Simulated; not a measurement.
**InS (model structure): convergence and level of theory in optics**

Aim: to see which settings the spectrum of InS (model structure) depends on, and what each costs. The cell was made here by substitution or stacking, whether or not such a phase is known.

Main program and level: unnamed code; DFT, PBE, plane-wave PAW, default files, scalar-relativistic, independent-particle optical response without local fields.

Most raw output is cut from this account.

**1. The starting structure**

The cell holds 4 atoms: 2 In and 2 S. Cell: a = 3.869 Å, b = 6.702 Å, c = 33.837 Å, α = 90.0°, β = 90.0°, γ = 30.0°. All Ga replaced by In in a single layer of GaS. Vacuum lies along c. The height across the vacuum is the one that the program set for its solve, not the one typed.

**2. Relaxation**

The structure was built or cut out here, so it is relaxed before any spectrum is computed.

This step: DFT, PBE, plane-wave PAW, default files, scalar-relativistic, relaxation.

Contents of input.yaml:

```yaml
crystal:
  lattice:
    - [3.86927313, 0.0, 0.0]
    - [5.80390969, 3.35088882, 0.0]
    - [0.0, 0.0, 20.65]
  atoms:
    - { symbol: In, position: [0.0, 0.0, 0.56480998] }
    - { symbol: In, position: [0.0, 0.0, 0.43519002] }
    - { symbol: S, position: [0.0, 0.66666667, 0.6215187] }
    - { symbol: S, position: [0.0, 0.66666667, 0.3784813] }
  periodic: [true, true, false]
kpoints:
  mp_grid: { grid: [13, 13, 1] }
scf:
  occupations: { method: fermi_dirac, width: 0.05 }
hamiltonian:
  xc: pbe
  pseudopotentials: { kind: paw }
output:
  forces: true
  stress: true
relax:
  f_tol: 0.02
  max_steps: 50
  cell: {}
```

Launch:

```sh
dft run input.yaml --threads 4 --pin off --max-ram 8192MiB --backend cpu --events-out ev --progress --plain --runs-dir out
```

Run time: 23 s. Hardware: 4 threads of Intel Xeon 6975P-C (Granite Rapids), shared host; peak memory 0.84 GiB; 78 s of CPU time.

With the open boundary the program solves in a cell lengthened to 33.8 Å along the normal; volumes below are of that cell.

Relaxation path:

| step | energy less that of the first step (eV) | largest force component (eV/Å) | volume (Å³) |
| --- | --- | --- | --- |
| 1 | 0.0000 | 0.6285 | 438.72 |
| 2 | -0.0135 | 0.5579 | 445.69 |
| 3 | -0.0764 | 0.2137 | 447.87 |
| 4 | -0.0820 | 0.0322 | 451.61 |
| 5 | -0.0821 | 0.0372 | 451.50 |
| 6 | -0.0823 | 0.0022 | 451.07 |
| 7* | -0.0829 | 0.0021 | 451.07 |

Relaxation steps marked * repeat the geometry before them on a plane-wave basis chosen anew for their cell, so energy and pressure can jump there.

The run keeps the 12 symmetry operations that it works with, so distortions that break them were not tested.

| cell as run | before | after | change |
| --- | --- | --- | --- |
| a (Å) | 3.869 | 3.923 | +1.4 % |
| b (Å) | 6.702 | 6.795 | +1.4 % |

The atoms that moved most (Å, along periodic axes as changes of fractional coordinates times the final cell, across vacuum about the mean position):

| atom | dx | dy | dz | length |
| --- | --- | --- | --- | --- |
| S4 | 0.000 | 0.000 | -0.079 | 0.079 |
| S3 | 0.000 | 0.000 | 0.079 | 0.079 |
| In1 | 0.000 | 0.000 | 0.075 | 0.075 |
| In2 | 0.000 | 0.000 | -0.075 | 0.075 |

The relaxed structure:

```xyz
4
Lattice="3.9233 0.0000 0.0000 5.8850 3.3977 0.0000 0.0000 0.0000 33.8374" Properties=species:S:1:pos:R:3
In    0.0000    0.0000   11.7386
In    0.0000    0.0000    8.9114
S     3.9233    2.2651   12.9138
S     3.9233    2.2651    7.7362
```

The relaxation ends with a largest force component of 0.0021 eV/Å.

**3. Spectrum**

With the density converged, the vertical transitions are summed over the zone.

This step: DFT, PBE, plane-wave PAW, default files, scalar-relativistic, independent-particle optical response without local fields.

Contents of input.yaml:

```yaml
crystal:
  lattice:
    - [3.9233446227, 2.9e-09, 0.0]
    - [5.8850169315, 3.3977161154, 0.0]
    - [0.0, 0.0, 20.18]
  atoms:
    - { symbol: In, position: [0.0, 0.0, 0.5700517149] }
    - { symbol: In, position: [0.0, 0.0, 0.4299482851] }
    - { symbol: S, position: [0.0, 0.6666666667, 0.6282851258] }
    - { symbol: S, position: [0.0, 0.6666666667, 0.3717148742] }
kpoints:
  mp_grid: { grid: [13, 13, 1] }
scf:
  occupations: { method: fixed }
hamiltonian:
  xc: pbe
  pseudopotentials: { kind: paw }
output:
  optics:
    e_range: [0, 12]
    de: 0.05
    sigma: 0.15
    nscf_kmesh: { grid: [24, 24, 1] }
    bands: { spectra_wanted_up_to: 12 }
```

The job ended after 50 s (4 threads; peak memory 1.6 GiB; 2.9 min of CPU time).

Numbers from this step:

```
static polarisability along x                         : 4.200 Å
onset (0.5 % absorbance, or the direct gap if higher) : 2.327 eV
strongest absorbance peak                             : 4.755 eV
peak absorbance                                       : 24.89 %
least direct gap on the mesh                          : 1.731 eV
bands summed                                          : 59
spectra valid up to                                   : 17.13 eV
program's estimate of the k-sum error in Im epsilon   : 0.56 %
electrons in the f-sum                                : 19.64
```

The absorbance of the free sheet, E ∥ x or y has structure finer than the step of the table below, so its rows give means over 0.5 eV, whole bins alone (the curve runs from 0 to 12 eV). Peaks (eV: height): 3.55: 12.9, 4.75: 24.9, 6.75: 21.9, 9.50: 9.61.

Table of absorbance of the free sheet, E ∥ x or y by photon energy; means over each step:

| photon energy (eV) | absorbance of the free sheet, E ∥ x or y (%) |
| --- | --- |
| 1.5 | 0 |
| 2.0 | 0.0127 |
| 2.5 | 1.73 |
| 3.0 | 5.45 |
| 3.5 | 10.4 |
| 4.0 | 10.1 |
| 4.5 | 23.5 |
| 5.0 | 19.9 |
| 5.5 | 12.8 |
| 6.0 | 13.2 |
| 6.5 | 18.4 |
| 7.0 | 15.6 |
| 7.5 | 11.6 |
| 8.0 | 10.4 |
| 8.5 | 7.68 |
| 9.0 | 5.81 |
| 9.5 | 8.54 |
| 10.0 | 7.79 |
| 10.5 | 5.45 |
| 11.0 | 4.73 |
| 11.5 | 3.94 |

**4. Functional PBEsol**

Another local or semilocal functional on the same cell shows how much of the result is the choice of functional.

This step: DFT, PBEsol, plane-wave PAW, default files, scalar-relativistic, independent-particle optical response without local fields.

input.yaml, as its differences from that of step 3:

```diff
@@ -15,3 +15,3 @@
 hamiltonian:
-  xc: pbe
+  xc: pbesol
   pseudopotentials: { kind: paw }
```

Elapsed: 81 s, on 4 threads; peak memory 1.6 GiB; 2.6 min of CPU time.

This step gave:

- static polarisability along x: 4.343 Å
- onset (0.5 % absorbance, or the direct gap if higher): 2.261 eV
- strongest absorbance peak: 4.718 eV
- peak absorbance: 25.35 %
- least direct gap on the mesh: 1.665 eV
- spectra valid up to: 17.14 eV
- program's estimate of the k-sum error in Im epsilon: 0.55 %
- electrons in the f-sum: 19.68

The absorbance of the free sheet has structure finer than the step of the table below, so its rows give means over 0.5 eV, whole bins alone (the curve runs from 0 to 12 eV). Peaks (eV: height): base run 3.55: 12.9, 4.75: 24.9, 6.75: 21.9, 9.50: 9.61; functional PBEsol 3.50: 12.8, 4.70: 25.3, 6.65: 21.9, 9.45: 9.39.

The runs together. Absorbance of the free sheet against photon energy; means over each step:

| photon energy (eV) | base run (%) | functional PBEsol (%) |
| --- | --- | --- |
| 1.5 | 0 | 0 |
| 2.0 | 0.0127 | 0.0478 |
| 2.5 | 1.73 | 2.08 |
| 3.0 | 5.45 | 6.11 |
| 3.5 | 10.4 | 10.3 |
| 4.0 | 10.1 | 12.2 |
| 4.5 | 23.5 | 23.9 |
| 5.0 | 19.9 | 18.8 |
| 5.5 | 12.8 | 12.7 |
| 6.0 | 13.2 | 14.3 |
| 6.5 | 18.4 | 19.0 |
| 7.0 | 15.6 | 14.5 |
| 7.5 | 11.6 | 11.1 |
| 8.0 | 10.4 | 9.93 |
| 8.5 | 7.68 | 7.36 |
| 9.0 | 5.81 | 5.93 |
| 9.5 | 8.54 | 8.35 |
| 10.0 | 7.79 | 7.59 |
| 10.5 | 5.45 | 5.31 |
| 11.0 | 4.73 | 4.54 |
| 11.5 | 3.94 | 3.82 |

The static polarisability goes from 4.20 to 4.34 Å, the least direct gap goes from 1.73 to 1.67 eV, the onset goes from 2.33 to 2.26 eV and the strongest peak goes from 4.76 to 4.72 eV, at 1.6 times the base run's time.

**5. Coarser mesh, 9×9×1**

The spectrum is a sum over the zone, so the mesh is the first thing to converge.

This step: DFT, PBE, plane-wave PAW, default files, scalar-relativistic, independent-particle optical response without local fields.

input.yaml, as its differences from that of step 4:

```diff
@@ -15,3 +15,3 @@
 hamiltonian:
-  xc: pbesol
+  xc: pbe
   pseudopotentials: { kind: paw }
@@ -22,3 +22,3 @@
     sigma: 0.15
-    nscf_kmesh: { grid: [24, 24, 1] }
+    nscf_kmesh: { grid: [9, 9, 1] }
     bands: { spectra_wanted_up_to: 12 }
```

Run time: 24 s. Hardware: 4 threads; peak memory 1 GiB; 54 s of CPU time.

Numbers from this step:

- static polarisability along x: 4.200 Å
- onset (0.5 % absorbance, or the direct gap if higher): 2.327 eV
- strongest absorbance peak: 4.755 eV
- peak absorbance: 24.89 %
- least direct gap on the mesh: 1.731 eV
- spectra valid up to: 17.13 eV
- program's estimate of the k-sum error in Im epsilon: 0.07 %
- electrons in the f-sum: 19.64

The absorbance of the free sheet has structure finer than the step of the table below, so its rows give means over 0.5 eV, whole bins alone (the curve runs from 0 to 12 eV). Peaks (eV: height): base run 3.55: 12.9, 4.75: 24.9, 6.75: 21.9, 9.50: 9.61; coarser mesh, 9×9×1 3.55: 12.9, 4.75: 24.9, 6.75: 21.9, 9.50: 9.61.

The runs together. Table of absorbance of the free sheet by photon energy; means over each step:

| photon energy (eV) | base run (%) | coarser mesh, 9×9×1 (%) |
| --- | --- | --- |
| 1.5 | 0 | 0 |
| 2.0 | 0.0127 | 0.0128 |
| 2.5 | 1.73 | 1.73 |
| 3.0 | 5.45 | 5.45 |
| 3.5 | 10.4 | 10.4 |
| 4.0 | 10.1 | 10.1 |
| 4.5 | 23.5 | 23.5 |
| 5.0 | 19.9 | 19.9 |
| 5.5 | 12.8 | 12.8 |
| 6.0 | 13.2 | 13.1 |
| 6.5 | 18.4 | 18.4 |
| 7.0 | 15.6 | 15.6 |
| 7.5 | 11.6 | 11.6 |
| 8.0 | 10.4 | 10.4 |
| 8.5 | 7.68 | 7.68 |
| 9.0 | 5.81 | 5.81 |
| 9.5 | 8.54 | 8.54 |
| 10.0 | 7.79 | 7.79 |
| 10.5 | 5.45 | 5.45 |
| 11.0 | 4.73 | 4.73 |
| 11.5 | 3.94 | 3.94 |

The static polarisability stays at 4.20 Å, the least direct gap stays at 1.73 eV, the onset stays at 2.33 eV and the strongest peak hardly moves (4.755 to 4.755 eV), in 48 % of the base run's time.

**6. Another setting tried**

In this try the input is made faulty on purpose, to show what that does.

input.yaml, as its differences from that of step 5:

```diff
@@ -14,2 +14,3 @@
   occupations: { method: fixed }
+  max_iter: 60
 hamiltonian:
@@ -22,3 +23,4 @@
     sigma: 0.15
-    nscf_kmesh: { grid: [9, 9, 1] }
+    nscf_kmesh: { grid: [24, 24, 1] }
     bands: { spectra_wanted_up_to: 12 }
+    scheme: tetrahedron
```

The job ended after 0.03 s (4 threads; peak memory 0.027 GiB).

The run ended with an error.

The program's message: “Error: YAML parse error: error: line 26 column 5: unknown variant `tetrahedron`, expected one of fermi_dirac, gaussian, methfessel_paxton”

The change that led to it: output.optics.scheme = "tetrahedron".

The base run's input doesn't have this fault.

**7. Spin-orbit coupling**

Spin-orbit coupling splits p, d and f bands, most on heavy atoms, and doubles the states to solve for.

This step: DFT, PBE, plane-wave PAW, default files, with spin-orbit coupling, independent-particle optical response without local fields.

input.yaml, as its differences from that of step 6:

```diff
@@ -14,6 +14,8 @@
   occupations: { method: fixed }
-  max_iter: 60
 hamiltonian:
   xc: pbe
-  pseudopotentials: { kind: paw }
+  pseudopotentials: { kind: paw_fr }
+magnetization:
+  noncollinear: true
+  spin_orbit: true
 output:
@@ -25,2 +27 @@
     bands: { spectra_wanted_up_to: 12 }
-    scheme: tetrahedron
```

It took 6.9 min on 4 threads; peak memory 4.3 GiB; 17 min of CPU time.

Numbers from this step:

```
static polarisability along x                         : 4.202 Å
onset (0.5 % absorbance, or the direct gap if higher) : 2.324 eV
strongest absorbance peak                             : 4.758 eV
peak absorbance                                       : 24.95 %
least direct gap on the mesh                          : 1.729 eV
bands summed                                          : 117
program's estimate of the k-sum error in Im epsilon   : 0.57 %
electrons in the f-sum                                : 19.59
```

The absorbance of the free sheet has structure finer than the step of the table below, so its rows give means over 0.5 eV, whole bins alone (the curve runs from 0 to 12 eV). Peaks (eV: height): base run 3.55: 12.9, 4.75: 24.9, 6.75: 21.9, 9.50: 9.61; spin-orbit coupling 3.55: 12.7, 4.75: 24.9, 6.70: 21.5, 9.50: 9.49.

The runs together. Table of absorbance of the free sheet by photon energy; means over each step:

| photon energy (eV) | base run (%) | spin-orbit coupling (%) |
| --- | --- | --- |
| 1.5 | 0 | 0.00219 |
| 2.0 | 0.0127 | 0.0293 |
| 2.5 | 1.73 | 1.71 |
| 3.0 | 5.45 | 5.48 |
| 3.5 | 10.4 | 10.4 |
| 4.0 | 10.1 | 10.0 |
| 4.5 | 23.5 | 23.6 |
| 5.0 | 19.9 | 19.9 |
| 5.5 | 12.8 | 13.0 |
| 6.0 | 13.2 | 13.5 |
| 6.5 | 18.4 | 17.9 |
| 7.0 | 15.6 | 15.8 |
| 7.5 | 11.6 | 11.2 |
| 8.0 | 10.4 | 10.5 |
| 8.5 | 7.68 | 7.72 |
| 9.0 | 5.81 | 5.82 |
| 9.5 | 8.54 | 8.47 |
| 10.0 | 7.79 | 7.80 |
| 10.5 | 5.45 | 5.50 |
| 11.0 | 4.73 | 4.74 |
| 11.5 | 3.94 | 3.96 |

The static polarisability stays at 4.20 Å, the least direct gap stays at 1.73 eV, the onset hardly moves (2.327 to 2.324 eV) and the strongest peak stays at 4.76 eV, at 8.3 times the base run's time.

**8. Open boundary along the normal**

Images of the sheet along the normal can still act on each other, so their distance or their coupling is changed.

This step: DFT, PBE, plane-wave PAW, default files, scalar-relativistic, independent-particle optical response without local fields.

input.yaml, as its differences from that of step 7:

```diff
@@ -10,2 +10,3 @@
     - { symbol: S, position: [0.0, 0.6666666667, 0.3717148742] }
+  periodic: [true, true, false]
 kpoints:
@@ -16,6 +17,3 @@
   xc: pbe
-  pseudopotentials: { kind: paw_fr }
-magnetization:
-  noncollinear: true
-  spin_orbit: true
+  pseudopotentials: { kind: paw }
 output:
```

Wall time 1.9 min (4 threads); peak memory 2.3 GiB; 5.9 min of CPU time.

Read-outs, printed or worked out from the files:

| Property | Result |
| --- | --- |
| static polarisability along x | 4.200 Å |
| onset (0.5 % absorbance, or the direct gap if higher) | 2.327 eV |
| strongest absorbance peak | 4.755 eV |
| peak absorbance | 24.89 % |
| least direct gap on the mesh | 1.731 eV |
| bands summed | 71 |
| spectra valid up to | 17.69 eV |
| program's estimate of the k-sum error in Im epsilon | 0.54 % |
| electrons in the f-sum | 19.78 |

The runs together. Table of absorbance of the free sheet by photon energy; read off at these points:

| photon energy (eV) | base run (%) | open boundary along the normal (%) |
| --- | --- | --- |
| 2.000 | 7.5e-5 | 7.5e-5 |
| 2.250 | 0.133 | 0.133 |
| 2.500 | 2.06 | 2.06 |
| 2.750 | 2.71 | 2.71 |
| 3.000 | 5.65 | 5.65 |
| 3.250 | 7.98 | 7.98 |
| 3.500 | 12.2 | 12.2 |
| 3.550 | 12.9 | 12.9 |
| 3.750 | 7.46 | 7.46 |
| 4.000 | 7.10 | 7.10 |
| 4.250 | 22.4 | 22.4 |
| 4.500 | 22.5 | 22.5 |
| 4.750 | 24.9 | 24.9 |
| 5.000 | 19.7 | 19.7 |
| 5.250 | 14.4 | 14.4 |
| 5.500 | 13.0 | 13.0 |
| 5.750 | 11.4 | 11.4 |
| 6.000 | 12.1 | 12.1 |
| 6.250 | 17.7 | 17.7 |
| 6.500 | 16.7 | 16.8 |
| 6.700 | 21.9 | 21.9 |
| 6.750 | 21.9 | 21.9 |
| 7.000 | 13.8 | 13.8 |
| 7.250 | 13.6 | 13.6 |
| 7.500 | 11.4 | 11.2 |
| 7.750 | 10.3 | 10.2 |
| 8.000 | 10.6 | 11.0 |
| 8.250 | 9.80 | 9.89 |
| 8.500 | 7.47 | 7.01 |
| 8.750 | 6.19 | 5.95 |
| 9.000 | 5.48 | 5.64 |
| 9.250 | 6.67 | 7.17 |
| 9.500 | 9.61 | 9.39 |
| 9.750 | 7.68 | 7.40 |
| 10.000 | 8.08 | 8.34 |
| 10.250 | 7.19 | 6.88 |
| 10.500 | 5.00 | 5.00 |
| 10.750 | 4.85 | 5.22 |
| 11.000 | 4.82 | 5.06 |
| 11.250 | 4.53 | 4.21 |
| 11.500 | 3.78 | 3.72 |
| 11.750 | 3.66 | 3.67 |
| 12.000 | 3.21 | 3.11 |

The static polarisability stays at 4.20 Å, the least direct gap stays at 1.73 eV, the onset stays at 2.33 eV and the strongest peak stays at 4.76 eV, at 2.3 times the base run's time.

**9. The ladder**

Missteps, static runs and runs along another axis are left out of this table.

Times are for 4 threads of Intel Xeon 6975P-C (Granite Rapids), shared host. The series side by side:

| no. | run | static polarisability along x (Å) | least direct gap on the mesh (eV) | onset (0.5 % absorbance, or the direct gap if higher) (eV) | strongest absorbance peak (eV) | time | memory (GiB) |
| --- | --- | --- | --- | --- | --- | --- | --- |
| 1 | spectrum | 4.200 | 1.731 | 2.327 | 4.755 | 50 s | 1.6 |
| 2 | functional PBEsol | 4.343 | 1.665 | 2.261 | 4.718 | 81 s | 1.6 |
| 3 | coarser mesh, 9×9×1 | 4.200 | 1.731 | 2.327 | 4.755 | 24 s | 1.0 |
| 4 | spin-orbit coupling | 4.202 | 1.729 | 2.324 | 4.758 | 6.9 min | 4.3 |
| 5 | open boundary along the normal | 4.200 | 1.731 | 2.327 | 4.755 | 1.9 min | 2.3 |

**10. What came out**

* static polarisability along x: 4.20 Å
* onset (0.5 % absorbance, or the direct gap if higher): 2.33 eV
* strongest absorbance peak: 4.76 eV
* peak absorbance: 24.9 %

**Reading.** The static polarisability, missteps apart, moves most in “functional PBEsol” (+3 %). It changes by under 1 % in “spin-orbit coupling”, “coarser mesh, 9×9×1” and “open boundary along the normal”. The absorbance passes 0.5 % only at 2.33 eV, 0.60 eV above the least direct gap: the lowest transitions are weak or forbidden for this polarisation, or few states take part. Across the runs of step 9 the static polarisability along x runs from 4.20 Å (coarser mesh, 9×9×1) to 4.34 Å (functional PBEsol), while the wall time spans a factor of 17. Excitons and phonon-assisted transitions are missing, and so are local fields; PBE gaps are as a rule too small, which pulls the onset down and the polarisability up. In the base run ε includes the program's bounded estimate of what the bands above those summed add. Spin-orbit coupling is left out of the base run although heavy atoms are present. In the base run the cell is 20.2 Å high, and the in-plane polarisability is (ε − 1) times that height over 4π; a run in another cell uses its own height. Besides steps told in other documents, this task had 1 step that the program refused or didn't finish; those not told in a step above aren't shown.

[Logs are printed without paths, hosts, clocks, repeated set-up lines and the standing remarks that a program may print on its own settings, such as how far it seeks lower states.]

[Hosts, paths, dates, database ids (printed as entryN), source tags and the programs' standing remarks are cut or masked in the printed files.]
